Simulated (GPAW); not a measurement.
## Cost against accuracy in the optics of BN

Settings are changed, step by step, from a base run on BN. The cell comes from an older database entry, whose edges can differ from later determinations, mostly by under a per cent.

Calculated with GPAW 26.7.0; DFT, PBE, plane-wave PAW (GPAW data sets), scalar-relativistic, RPA, optical limit.

The database entry behind the starting cell differs from later determinations by our own check (about 0.3 % short, minor phase), so it need not match the best structure at ambient conditions.

## (1) Starting point

Symmetry: P6_3/mmc, No. 194, hexagonal system. The conventional cell has a = 2.498 Å, b = 2.498 Å, c = 6.636 Å, α = 90.00°, β = 90.00°, γ = 120.00°. N has 3 B at 1.44 Å nearest. B has 3 N at 1.44 Å nearest. Farther neighbours and most contacts between anions are not listed.

Structure file:

```xyz
4
Lattice="2.4982 0.0000 0.0000 -1.2491 2.1635 0.0000 0.0000 0.0000 6.6357" Properties=species:S:1:pos:R:3 pbc="T T T"
N     1.2491    0.7212    1.6589
N     0.0000    1.4424    4.9768
B     1.2491    0.7212    4.9768
B     0.0000    1.4424    1.6589
```

## (2) Dielectric function, RPA

Transitions between filled and empty bands, summed over the zone, give the optical response, so mesh, band count and broadening shape it.

The induced potential is part of this response.

df.py reads:

```python
from gpaw.response.df import DielectricFunction

df = DielectricFunction('full.gpw', frequencies={'type': 'nonlinear', 'domega0': 0.03, 'omega2': 8},
                        ecut=70,
                        eta=0.12,
                        nbands=30,
                        txt='df.txt')
for direction in ['x', 'z']:
    df.get_dielectric_function(xc='RPA', direction=direction, filename=f'df_{direction}.csv')
```

On the command line:

```sh
> OMP_NUM_THREADS=1 python df.py
```

Numbers of over 12 decimals in the logs are rounded to 6 here.

Output:

```text
Using integrator: PointIntegrator
NonLinearFrequencyDescriptor(from 0.000 to 53.918 eV, 475 points)
Nonperiodic BCs:  [False False False]
Using integrator: PointIntegrator
NonLinearFrequencyDescriptor(from 0.000 to 53.918 eV, 475 points)
Nonperiodic BCs:  [False False False]

Calculating chi0 body with:
    Ground state adapter containing:
    Number of spins: 1
    Number of kpoints: 1125
    Number of irreducible kpoints: 119
    Number of completely occupied states: 8
    Number of partially occupied states: 8

    Linear response parametrization:
    q_c: [0.0, 0.0, 0.0]
[...]
Calculating chi0 optical extensions with:
    Ground state adapter containing:
    Number of spins: 1
    Number of kpoints: 1125
    Number of irreducible kpoints: 119
    Number of completely occupied states: 8
    Number of partially occupied states: 8

    Linear response parametrization:
    Number of frequency points: 475
    Planewave cutoff: 70.0
    Number of bands: 30
    Number of planewaves: 51
    Broadening (eta): 0.12
Integrating chi0 head and wings.

Symmetries of q_c:
    Direct symmetries (Uq -> q): 12
    Indirect symmetries (TUq -> q): 0
In total 12 allowed symmetries.

119 groups of equivalent kpoints. 89.422222% reduction.

Integral kind: spectral function wings
```

Elapsed: 10 s, on 1 thread of Arm Neoverse V1, shared host; peak memory 0.26 GiB.

Read-outs, printed or worked out from the files:

- electronic dielectric constant ε∞, mean over x, y and z (by symmetry where fewer were run): 3.914
- main peak of Im epsilon, first axis: 5.900 eV
- centre of weight of the strongest loss peak in the window: 8.022 eV

The Im ε has structure finer than the step of the table below, so its rows give means over 0.5 eV, whole bins alone (the curve runs from 0 to 14.0 eV). Peaks (eV: height): E ∥ x 5.92: 11.9; E ∥ z 4.89: 1.18, 10.31: 6.29.

Values under the direct gap are tails of Lorentzian lines. Im ε against photon energy; means over each step:

| photon energy (eV) | E ∥ x | E ∥ z |
| --- | --- | --- |
| 0.5 | 0.00850 | 0.00195 |
| 1.0 | 0.0178 | 0.00404 |
| 1.5 | 0.0289 | 0.00645 |
| 2.0 | 0.0433 | 0.00945 |
| 2.5 | 0.0640 | 0.0136 |
| 3.0 | 0.0972 | 0.0200 |
| 3.5 | 0.160 | 0.0321 |
| 4.0 | 0.323 | 0.0657 |
| 4.5 | 1.56 | 0.378 |
| 5.0 | 5.33 | 1.05 |
| 5.5 | 8.25 | 1.03 |
| 6.0 | 9.48 | 0.740 |
| 6.5 | 4.98 | 0.532 |
| 7.0 | 3.05 | 0.497 |
| 7.5 | 2.41 | 0.388 |
| 8.0 | 1.28 | 0.327 |
| 8.5 | 1.27 | 0.375 |
| 9.0 | 1.02 | 0.559 |
| 9.5 | 0.661 | 1.77 |
| 10.0 | 0.724 | 3.69 |
| 10.5 | 0.702 | 4.39 |
| 11.0 | 0.724 | 2.80 |
| 11.5 | 0.820 | 2.28 |
| 12.0 | 0.836 | 2.19 |
| 12.5 | 1.02 | 1.36 |
| 13.0 | 3.11 | 1.27 |
| 13.5 | 6.08 | 1.18 |

## (3) Scissors of 2 eV

A scissors shift moves all empty bands up rigidly, as a cheap stand-in for the quasiparticle correction.

df.py, as its differences from that of step 2:

```diff
@@ -6,2 +6,3 @@
                         nbands=30,
+                        eshift=2,
                         txt='df.txt')
```

On the command line:

```sh
> OMP_NUM_THREADS=1 python df.py
```

Output:

```text
Using integrator: PointIntegrator
NonLinearFrequencyDescriptor(from 0.000 to 53.918 eV, 475 points)
Nonperiodic BCs:  [False False False]
Using integrator: PointIntegrator
NonLinearFrequencyDescriptor(from 0.000 to 53.918 eV, 475 points)
Nonperiodic BCs:  [False False False]

Calculating chi0 body with:
    Ground state adapter containing:
    Number of spins: 1
    Number of kpoints: 1125
    Number of irreducible kpoints: 119
    Number of completely occupied states: 8
    Number of partially occupied states: 8

    Linear response parametrization:
    q_c: [0.0, 0.0, 0.0]
[...]
Calculating chi0 optical extensions with:
    Ground state adapter containing:
    Number of spins: 1
    Number of kpoints: 1125
    Number of irreducible kpoints: 119
    Number of completely occupied states: 8
    Number of partially occupied states: 8

    Linear response parametrization:
    Number of frequency points: 475
    Planewave cutoff: 70.0
    Number of bands: 30
    Number of planewaves: 51
    Broadening (eta): 0.12
Integrating chi0 head and wings.

Symmetries of q_c:
    Direct symmetries (Uq -> q): 12
    Indirect symmetries (TUq -> q): 0
In total 12 allowed symmetries.

119 groups of equivalent kpoints. 89.422222% reduction.

Integral kind: spectral function wings
```

Wall time 10 s (1 thread); peak memory 0.26 GiB.

Numbers from this step:

* electronic dielectric constant ε∞, mean over x, y and z (by symmetry where fewer were run): 3.379
* main peak of Im epsilon, first axis: 7.895 eV
* centre of weight of the strongest loss peak in the window: 10.17 eV

The runs together, line E ∥ x. Table of Im ε, E ∥ x by photon energy; read off at these points:

| photon energy (eV) | base run | scissors of 2 eV |
| --- | --- | --- |
| 0.00 | 0 | 0 |
| 0.50 | 0.00847 | 0.00365 |
| 1.00 | 0.0177 | 0.00746 |
| 1.50 | 0.0287 | 0.0116 |
| 2.00 | 0.0431 | 0.0164 |
| 2.50 | 0.0635 | 0.0221 |
| 3.00 | 0.0961 | 0.0292 |
| 3.50 | 0.157 | 0.0386 |
| 4.00 | 0.307 | 0.0516 |
| 4.50 | 1.17 | 0.0710 |
| 5.00 | 5.07 | 0.103 |
| 5.50 | 7.15 | 0.163 |
| 5.92 | 11.8 | 0.276 |
| 6.00 | 10.4 | 0.313 |
| 6.50 | 5.05 | 1.19 |
| 7.00 | 2.84 | 5.10 |
| 7.50 | 2.79 | 7.18 |
| 7.91 | 1.23 | 11.9 |
| 8.00 | 1.23 | 10.5 |
| 8.50 | 1.27 | 5.10 |
| 9.00 | 1.07 | 2.89 |
| 9.50 | 0.634 | 2.79 |
| 10.00 | 0.728 | 1.24 |
| 10.50 | 0.691 | 1.29 |
| 11.00 | 0.762 | 1.08 |
| 11.50 | 0.826 | 0.642 |
| 12.00 | 0.787 | 0.730 |
| 12.50 | 0.870 | 0.696 |
| 13.00 | 3.06 | 0.770 |
| 13.50 | 6.08 | 0.827 |

ε∞ goes from 3.91 to 3.38, the main peak goes from 5.90 to 7.90 eV and the centre of weight of the strongest loss peak goes from 8.02 to 10.2 eV, at about the same cost.

## (4) Scissors of 3 eV

The gap is opened by hand; the transitions move up and the static response falls.

df.py, as its differences from that of step 3:

```diff
@@ -6,3 +6,3 @@
                         nbands=30,
-                        eshift=2,
+                        eshift=3,
                         txt='df.txt')
```

On the command line:

```sh
> OMP_NUM_THREADS=1 python df.py
```

Output:

```text
Using integrator: PointIntegrator
NonLinearFrequencyDescriptor(from 0.000 to 53.918 eV, 475 points)
Nonperiodic BCs:  [False False False]
Using integrator: PointIntegrator
NonLinearFrequencyDescriptor(from 0.000 to 53.918 eV, 475 points)
Nonperiodic BCs:  [False False False]

Calculating chi0 body with:
    Ground state adapter containing:
    Number of spins: 1
    Number of kpoints: 1125
    Number of irreducible kpoints: 119
    Number of completely occupied states: 8
    Number of partially occupied states: 8

    Linear response parametrization:
    q_c: [0.0, 0.0, 0.0]
[...]
Calculating chi0 optical extensions with:
    Ground state adapter containing:
    Number of spins: 1
    Number of kpoints: 1125
    Number of irreducible kpoints: 119
    Number of completely occupied states: 8
    Number of partially occupied states: 8

    Linear response parametrization:
    Number of frequency points: 475
    Planewave cutoff: 70.0
    Number of bands: 30
    Number of planewaves: 51
    Broadening (eta): 0.12
Integrating chi0 head and wings.

Symmetries of q_c:
    Direct symmetries (Uq -> q): 12
    Indirect symmetries (TUq -> q): 0
In total 12 allowed symmetries.

119 groups of equivalent kpoints. 89.422222% reduction.

Integral kind: spectral function wings
```

The job ended after 10 s (1 thread; peak memory 0.26 GiB).

Read-outs, printed or worked out from the files:

| Property | Result |
| --- | --- |
| electronic dielectric constant ε∞, mean over x, y and z (by symmetry where fewer were run) | 3.188 |
| main peak of Im epsilon, first axis | 8.896 eV |
| centre of weight of the strongest loss peak in the window | 11.21 eV |

The runs together, line E ∥ x. Im ε, E ∥ x against photon energy; read off at these points:

| photon energy (eV) | base run | scissors of 3 eV |
| --- | --- | --- |
| 0.00 | 0 | 0 |
| 0.50 | 0.00847 | 0.00261 |
| 1.00 | 0.0177 | 0.00531 |
| 1.50 | 0.0287 | 0.00821 |
| 2.00 | 0.0431 | 0.0114 |
| 2.50 | 0.0635 | 0.0151 |
| 3.00 | 0.0961 | 0.0194 |
| 3.50 | 0.157 | 0.0248 |
| 4.00 | 0.307 | 0.0316 |
| 4.50 | 1.17 | 0.0407 |
| 5.00 | 5.07 | 0.0536 |
| 5.50 | 7.15 | 0.0728 |
| 5.92 | 11.8 | 0.0982 |
| 6.00 | 10.4 | 0.105 |
| 6.50 | 5.05 | 0.165 |
| 7.00 | 2.84 | 0.315 |
| 7.50 | 2.79 | 1.19 |
| 8.00 | 1.23 | 5.11 |
| 8.50 | 1.27 | 7.27 |
| 8.89 | 1.25 | 11.9 |
| 9.00 | 1.07 | 10.5 |
| 9.50 | 0.634 | 5.06 |
| 10.00 | 0.728 | 2.91 |
| 10.50 | 0.691 | 2.78 |
| 11.00 | 0.762 | 1.24 |
| 11.50 | 0.826 | 1.29 |
| 12.00 | 0.787 | 1.08 |
| 12.50 | 0.870 | 0.643 |
| 13.00 | 3.06 | 0.733 |
| 13.50 | 6.08 | 0.697 |

ε∞ goes from 3.91 to 3.19, the main peak goes from 5.90 to 8.90 eV and the centre of weight of the strongest loss peak goes from 8.02 to 11.2 eV, at about the same cost.

## (5) ALDA kernel

The adiabatic LDA kernel adds short-range exchange and correlation to the response; in crystals it binds no excitons.

This step: DFT, PBE, plane-wave PAW (GPAW data sets), scalar-relativistic, linear-response TDDFT with the ALDA kernel, optical limit (GPAW 26.7.0).

df.py reads:

```python
from gpaw.response.df import DielectricFunction

df = DielectricFunction('full.gpw', frequencies={'type': 'nonlinear', 'domega0': 0.03, 'omega2': 8},
                        ecut=70,
                        eta=0.12,
                        nbands=30,
                        txt='df.txt')
for direction in ['x', 'z']:
    df.get_dielectric_function(xc='ALDA', direction=direction, filename=f'df_{direction}.csv')
```

On the command line:

```sh
> OMP_NUM_THREADS=1 python df.py
```

Output:

```text
Using integrator: PointIntegrator
NonLinearFrequencyDescriptor(from 0.000 to 53.918 eV, 475 points)
Nonperiodic BCs:  [False False False]
Using integrator: PointIntegrator
NonLinearFrequencyDescriptor(from 0.000 to 53.918 eV, 475 points)
Nonperiodic BCs:  [False False False]

Calculating chi0 body with:
    Ground state adapter containing:
    Number of spins: 1
    Number of kpoints: 1125
    Number of irreducible kpoints: 119
    Number of completely occupied states: 8
    Number of partially occupied states: 8

    Linear response parametrization:
    q_c: [0.0, 0.0, 0.0]
[...]
Calculating chi0 optical extensions with:
    Ground state adapter containing:
    Number of spins: 1
    Number of kpoints: 1125
    Number of irreducible kpoints: 119
    Number of completely occupied states: 8
    Number of partially occupied states: 8

    Linear response parametrization:
    Number of frequency points: 475
    Planewave cutoff: 70.0
    Number of bands: 30
    Number of planewaves: 51
    Broadening (eta): 0.12
Integrating chi0 head and wings.

Symmetries of q_c:
    Direct symmetries (Uq -> q): 12
    Indirect symmetries (TUq -> q): 0
In total 12 allowed symmetries.

119 groups of equivalent kpoints. 89.422222% reduction.

Integral kind: spectral function wings
```

Wall time 13 s (1 thread); peak memory 0.38 GiB.

Read-outs, printed or worked out from the files:

```
electronic dielectric constant ε∞, mean over x, y and z (by symmetry where fewer were run) : 4.038
main peak of Im epsilon, first axis                                                        : 5.873 eV
centre of weight of the strongest loss peak in the window                                  : 8.010 eV
```

The runs together, line E ∥ x. The Im ε, E ∥ x by photon energy; read off at these points:

| photon energy (eV) | base run | ALDA kernel |
| --- | --- | --- |
| 0.00 | 0 | 0 |
| 0.50 | 0.00847 | 0.00902 |
| 1.00 | 0.0177 | 0.0189 |
| 1.50 | 0.0287 | 0.0307 |
| 2.00 | 0.0431 | 0.0461 |
| 2.50 | 0.0635 | 0.0682 |
| 3.00 | 0.0961 | 0.104 |
| 3.50 | 0.157 | 0.171 |
| 4.00 | 0.307 | 0.339 |
| 4.50 | 1.17 | 1.34 |
| 5.00 | 5.07 | 5.80 |
| 5.50 | 7.15 | 7.92 |
| 5.87 | 11.8 | 12.2 |
| 5.92 | 11.8 | 12.0 |
| 6.00 | 10.4 | 10.2 |
| 6.50 | 5.05 | 5.02 |
| 7.00 | 2.84 | 2.74 |
| 7.50 | 2.79 | 2.72 |
| 8.00 | 1.23 | 1.20 |
| 8.50 | 1.27 | 1.25 |
| 9.00 | 1.07 | 1.02 |
| 9.50 | 0.634 | 0.629 |
| 10.00 | 0.728 | 0.720 |
| 10.50 | 0.691 | 0.673 |
| 11.00 | 0.762 | 0.767 |
| 11.50 | 0.826 | 0.825 |
| 12.00 | 0.787 | 0.800 |
| 12.50 | 0.870 | 0.899 |
| 13.00 | 3.06 | 3.31 |
| 13.50 | 6.08 | 6.38 |

ε∞ goes from 3.91 to 4.04, the main peak goes from 5.90 to 5.87 eV and the centre of weight of the strongest loss peak hardly moves (8.022 to 8.010 eV), at 1.3 times the base run's time.

## (6) ALDA kernel with scissors of 0.5 eV

df.py, as its differences from that of step 5:

```diff
@@ -6,2 +6,3 @@
                         nbands=30,
+                        eshift=0.5,
                         txt='df.txt')
```

On the command line:

```sh
> OMP_NUM_THREADS=1 python df.py
```

Output:

```text
Using integrator: PointIntegrator
NonLinearFrequencyDescriptor(from 0.000 to 53.918 eV, 475 points)
Nonperiodic BCs:  [False False False]
Using integrator: PointIntegrator
NonLinearFrequencyDescriptor(from 0.000 to 53.918 eV, 475 points)
Nonperiodic BCs:  [False False False]

Calculating chi0 body with:
    Ground state adapter containing:
    Number of spins: 1
    Number of kpoints: 1125
    Number of irreducible kpoints: 119
    Number of completely occupied states: 8
    Number of partially occupied states: 8

    Linear response parametrization:
    q_c: [0.0, 0.0, 0.0]
[...]
Calculating chi0 optical extensions with:
    Ground state adapter containing:
    Number of spins: 1
    Number of kpoints: 1125
    Number of irreducible kpoints: 119
    Number of completely occupied states: 8
    Number of partially occupied states: 8

    Linear response parametrization:
    Number of frequency points: 475
    Planewave cutoff: 70.0
    Number of bands: 30
    Number of planewaves: 51
    Broadening (eta): 0.12
Integrating chi0 head and wings.

Symmetries of q_c:
    Direct symmetries (Uq -> q): 12
    Indirect symmetries (TUq -> q): 0
In total 12 allowed symmetries.

119 groups of equivalent kpoints. 89.422222% reduction.

Integral kind: spectral function wings
```

Run time: 13 s. Hardware: 1 thread; peak memory 0.38 GiB.

This step gave:

- electronic dielectric constant ε∞, mean over x, y and z (by symmetry where fewer were run): 3.866
- main peak of Im epsilon, first axis: 6.376 eV
- centre of weight of the strongest loss peak in the window: 8.553 eV

The runs together, line E ∥ x. The Im ε, E ∥ x by photon energy; read off at these points:

| photon energy (eV) | base run | ALDA kernel with scissors of 0.5 eV |
| --- | --- | --- |
| 0.00 | 0 | 0 |
| 0.50 | 0.00847 | 0.00707 |
| 1.00 | 0.0177 | 0.0147 |
| 1.50 | 0.0287 | 0.0235 |
| 2.00 | 0.0431 | 0.0345 |
| 2.50 | 0.0635 | 0.0493 |
| 3.00 | 0.0961 | 0.0710 |
| 3.50 | 0.157 | 0.106 |
| 4.00 | 0.307 | 0.173 |
| 4.50 | 1.17 | 0.341 |
| 5.00 | 5.07 | 1.35 |
| 5.50 | 7.15 | 5.82 |
| 5.92 | 11.8 | 7.84 |
| 6.00 | 10.4 | 7.94 |
| 6.39 | 4.74 | 12.1 |
| 6.50 | 5.05 | 10.3 |
| 7.00 | 2.84 | 5.01 |
| 7.50 | 2.79 | 2.73 |
| 8.00 | 1.23 | 2.71 |
| 8.50 | 1.27 | 1.21 |
| 9.00 | 1.07 | 1.25 |
| 9.50 | 0.634 | 1.03 |
| 10.00 | 0.728 | 0.632 |
| 10.50 | 0.691 | 0.720 |
| 11.00 | 0.762 | 0.673 |
| 11.50 | 0.826 | 0.769 |
| 12.00 | 0.787 | 0.824 |
| 12.50 | 0.870 | 0.799 |
| 13.00 | 3.06 | 0.897 |
| 13.50 | 6.08 | 3.32 |

ε∞ goes from 3.91 to 3.87, the main peak goes from 5.90 to 6.38 eV and the centre of weight of the strongest loss peak goes from 8.02 to 8.55 eV, at 1.3 times the base run's time. Kernel and scissors change together here, so their effects are mixed.

## (7) ALDA kernel with scissors of 1 eV

df.py, as its differences from that of step 6:

```diff
@@ -6,3 +6,3 @@
                         nbands=30,
-                        eshift=0.5,
+                        eshift=1,
                         txt='df.txt')
```

On the command line:

```sh
> OMP_NUM_THREADS=1 python df.py
```

Output:

```text
Using integrator: PointIntegrator
NonLinearFrequencyDescriptor(from 0.000 to 53.918 eV, 475 points)
Nonperiodic BCs:  [False False False]
Using integrator: PointIntegrator
NonLinearFrequencyDescriptor(from 0.000 to 53.918 eV, 475 points)
Nonperiodic BCs:  [False False False]

Calculating chi0 body with:
    Ground state adapter containing:
    Number of spins: 1
    Number of kpoints: 1125
    Number of irreducible kpoints: 119
    Number of completely occupied states: 8
    Number of partially occupied states: 8

    Linear response parametrization:
    q_c: [0.0, 0.0, 0.0]
[...]
Calculating chi0 optical extensions with:
    Ground state adapter containing:
    Number of spins: 1
    Number of kpoints: 1125
    Number of irreducible kpoints: 119
    Number of completely occupied states: 8
    Number of partially occupied states: 8

    Linear response parametrization:
    Number of frequency points: 475
    Planewave cutoff: 70.0
    Number of bands: 30
    Number of planewaves: 51
    Broadening (eta): 0.12
Integrating chi0 head and wings.

Symmetries of q_c:
    Direct symmetries (Uq -> q): 12
    Indirect symmetries (TUq -> q): 0
In total 12 allowed symmetries.

119 groups of equivalent kpoints. 89.422222% reduction.

Integral kind: spectral function wings
```

It took 13 s on 1 thread; peak memory 0.38 GiB.

Read-outs, printed or worked out from the files:

* electronic dielectric constant ε∞, mean over x, y and z (by symmetry where fewer were run): 3.716
* main peak of Im epsilon, first axis: 6.871 eV
* centre of weight of the strongest loss peak in the window: 9.093 eV

The runs together, line E ∥ x. Table of Im ε, E ∥ x by photon energy; read off at these points:

| photon energy (eV) | base run | ALDA kernel with scissors of 1 eV |
| --- | --- | --- |
| 0.00 | 0 | 0 |
| 0.50 | 0.00847 | 0.00567 |
| 1.00 | 0.0177 | 0.0117 |
| 1.50 | 0.0287 | 0.0185 |
| 2.00 | 0.0431 | 0.0268 |
| 2.50 | 0.0635 | 0.0373 |
| 3.00 | 0.0961 | 0.0517 |
| 3.50 | 0.157 | 0.0730 |
| 4.00 | 0.307 | 0.108 |
| 4.50 | 1.17 | 0.175 |
| 5.00 | 5.07 | 0.343 |
| 5.50 | 7.15 | 1.35 |
| 5.92 | 11.8 | 5.24 |
| 6.00 | 10.4 | 5.82 |
| 6.50 | 5.05 | 7.90 |
| 6.87 | 3.42 | 12.2 |
| 7.00 | 2.84 | 10.2 |
| 7.50 | 2.79 | 5.03 |
| 8.00 | 1.23 | 2.77 |
| 8.50 | 1.27 | 2.70 |
| 9.00 | 1.07 | 1.21 |
| 9.50 | 0.634 | 1.26 |
| 10.00 | 0.728 | 1.02 |
| 10.50 | 0.691 | 0.633 |
| 11.00 | 0.762 | 0.720 |
| 11.50 | 0.826 | 0.674 |
| 12.00 | 0.787 | 0.765 |
| 12.50 | 0.870 | 0.822 |
| 13.00 | 3.06 | 0.800 |
| 13.50 | 6.08 | 0.908 |

ε∞ goes from 3.91 to 3.72, the main peak goes from 5.90 to 6.87 eV and the centre of weight of the strongest loss peak goes from 8.02 to 9.09 eV, at 1.3 times the base run's time. Kernel and scissors change together here, so their effects are mixed.

## (8) The ladder

Times are for 1 thread of Arm Neoverse V1, shared host. The runs compared:

| no. | run | electronic dielectric constant ε∞, mean over x, y and z (by symmetry where fewer were run) | main peak of Im epsilon, first axis (eV) | centre of weight of the strongest loss peak in the window (eV) | time | memory (GiB) |
| --- | --- | --- | --- | --- | --- | --- |
| 1 | dielectric function, RPA | 3.914 | 5.900 | 8.022 | 10 s | 0.26 |
| 2 | scissors of 2 eV | 3.379 | 7.895 | 10.17 | 10 s | 0.26 |
| 3 | scissors of 3 eV | 3.188 | 8.896 | 11.21 | 10 s | 0.26 |
| 4 | ALDA kernel | 4.038 | 5.873 | 8.010 | 13 s | 0.38 |
| 5 | ALDA kernel with scissors of 0.5 eV | 3.866 | 6.376 | 8.553 | 13 s | 0.38 |
| 6 | ALDA kernel with scissors of 1 eV | 3.716 | 6.871 | 9.093 | 13 s | 0.38 |

## (9) Results

| Quantity | Value |
| --- | --- |
| electronic dielectric constant ε∞, mean over x, y and z (by symmetry where fewer were run) (RPA) | 3.91 |
| main peak of Im epsilon, first axis | 5.90 eV |
| centre of weight of the strongest loss peak in the window, first axis | 8.02 eV |

In words: ε∞ moves most in “scissors of 3 eV” (-19 %), “scissors of 2 eV” (-14 %) and “ALDA kernel with scissors of 1 eV” (-5 %). Local fields change the static value along x from 4.83 to 4.60 (-5 %). Across the runs of step 8 the electronic dielectric constant ε∞, mean over x, y and z (by symmetry where fewer were run) runs from 3.19 (scissors of 3 eV) to 4.04 (ALDA kernel). In the base spectrum excitons and phonon-assisted transitions are missing; PBE gaps are as a rule too small, which pulls the onset down and ε∞ up. The sum runs over mesh points, so small or evenly spaced maxima can still be ripples of the mesh.

[Machine, clock and banner lines and Python warnings are left out of the logs.]

[Logs are printed without paths, hosts, clocks, repeated set-up lines and the standing remarks that a program may print on its own settings, such as how far it seeks lower states.]

[Hosts, paths, dates, database ids (printed as entryN), source tags and the programs' standing remarks are cut or masked in the printed files.]
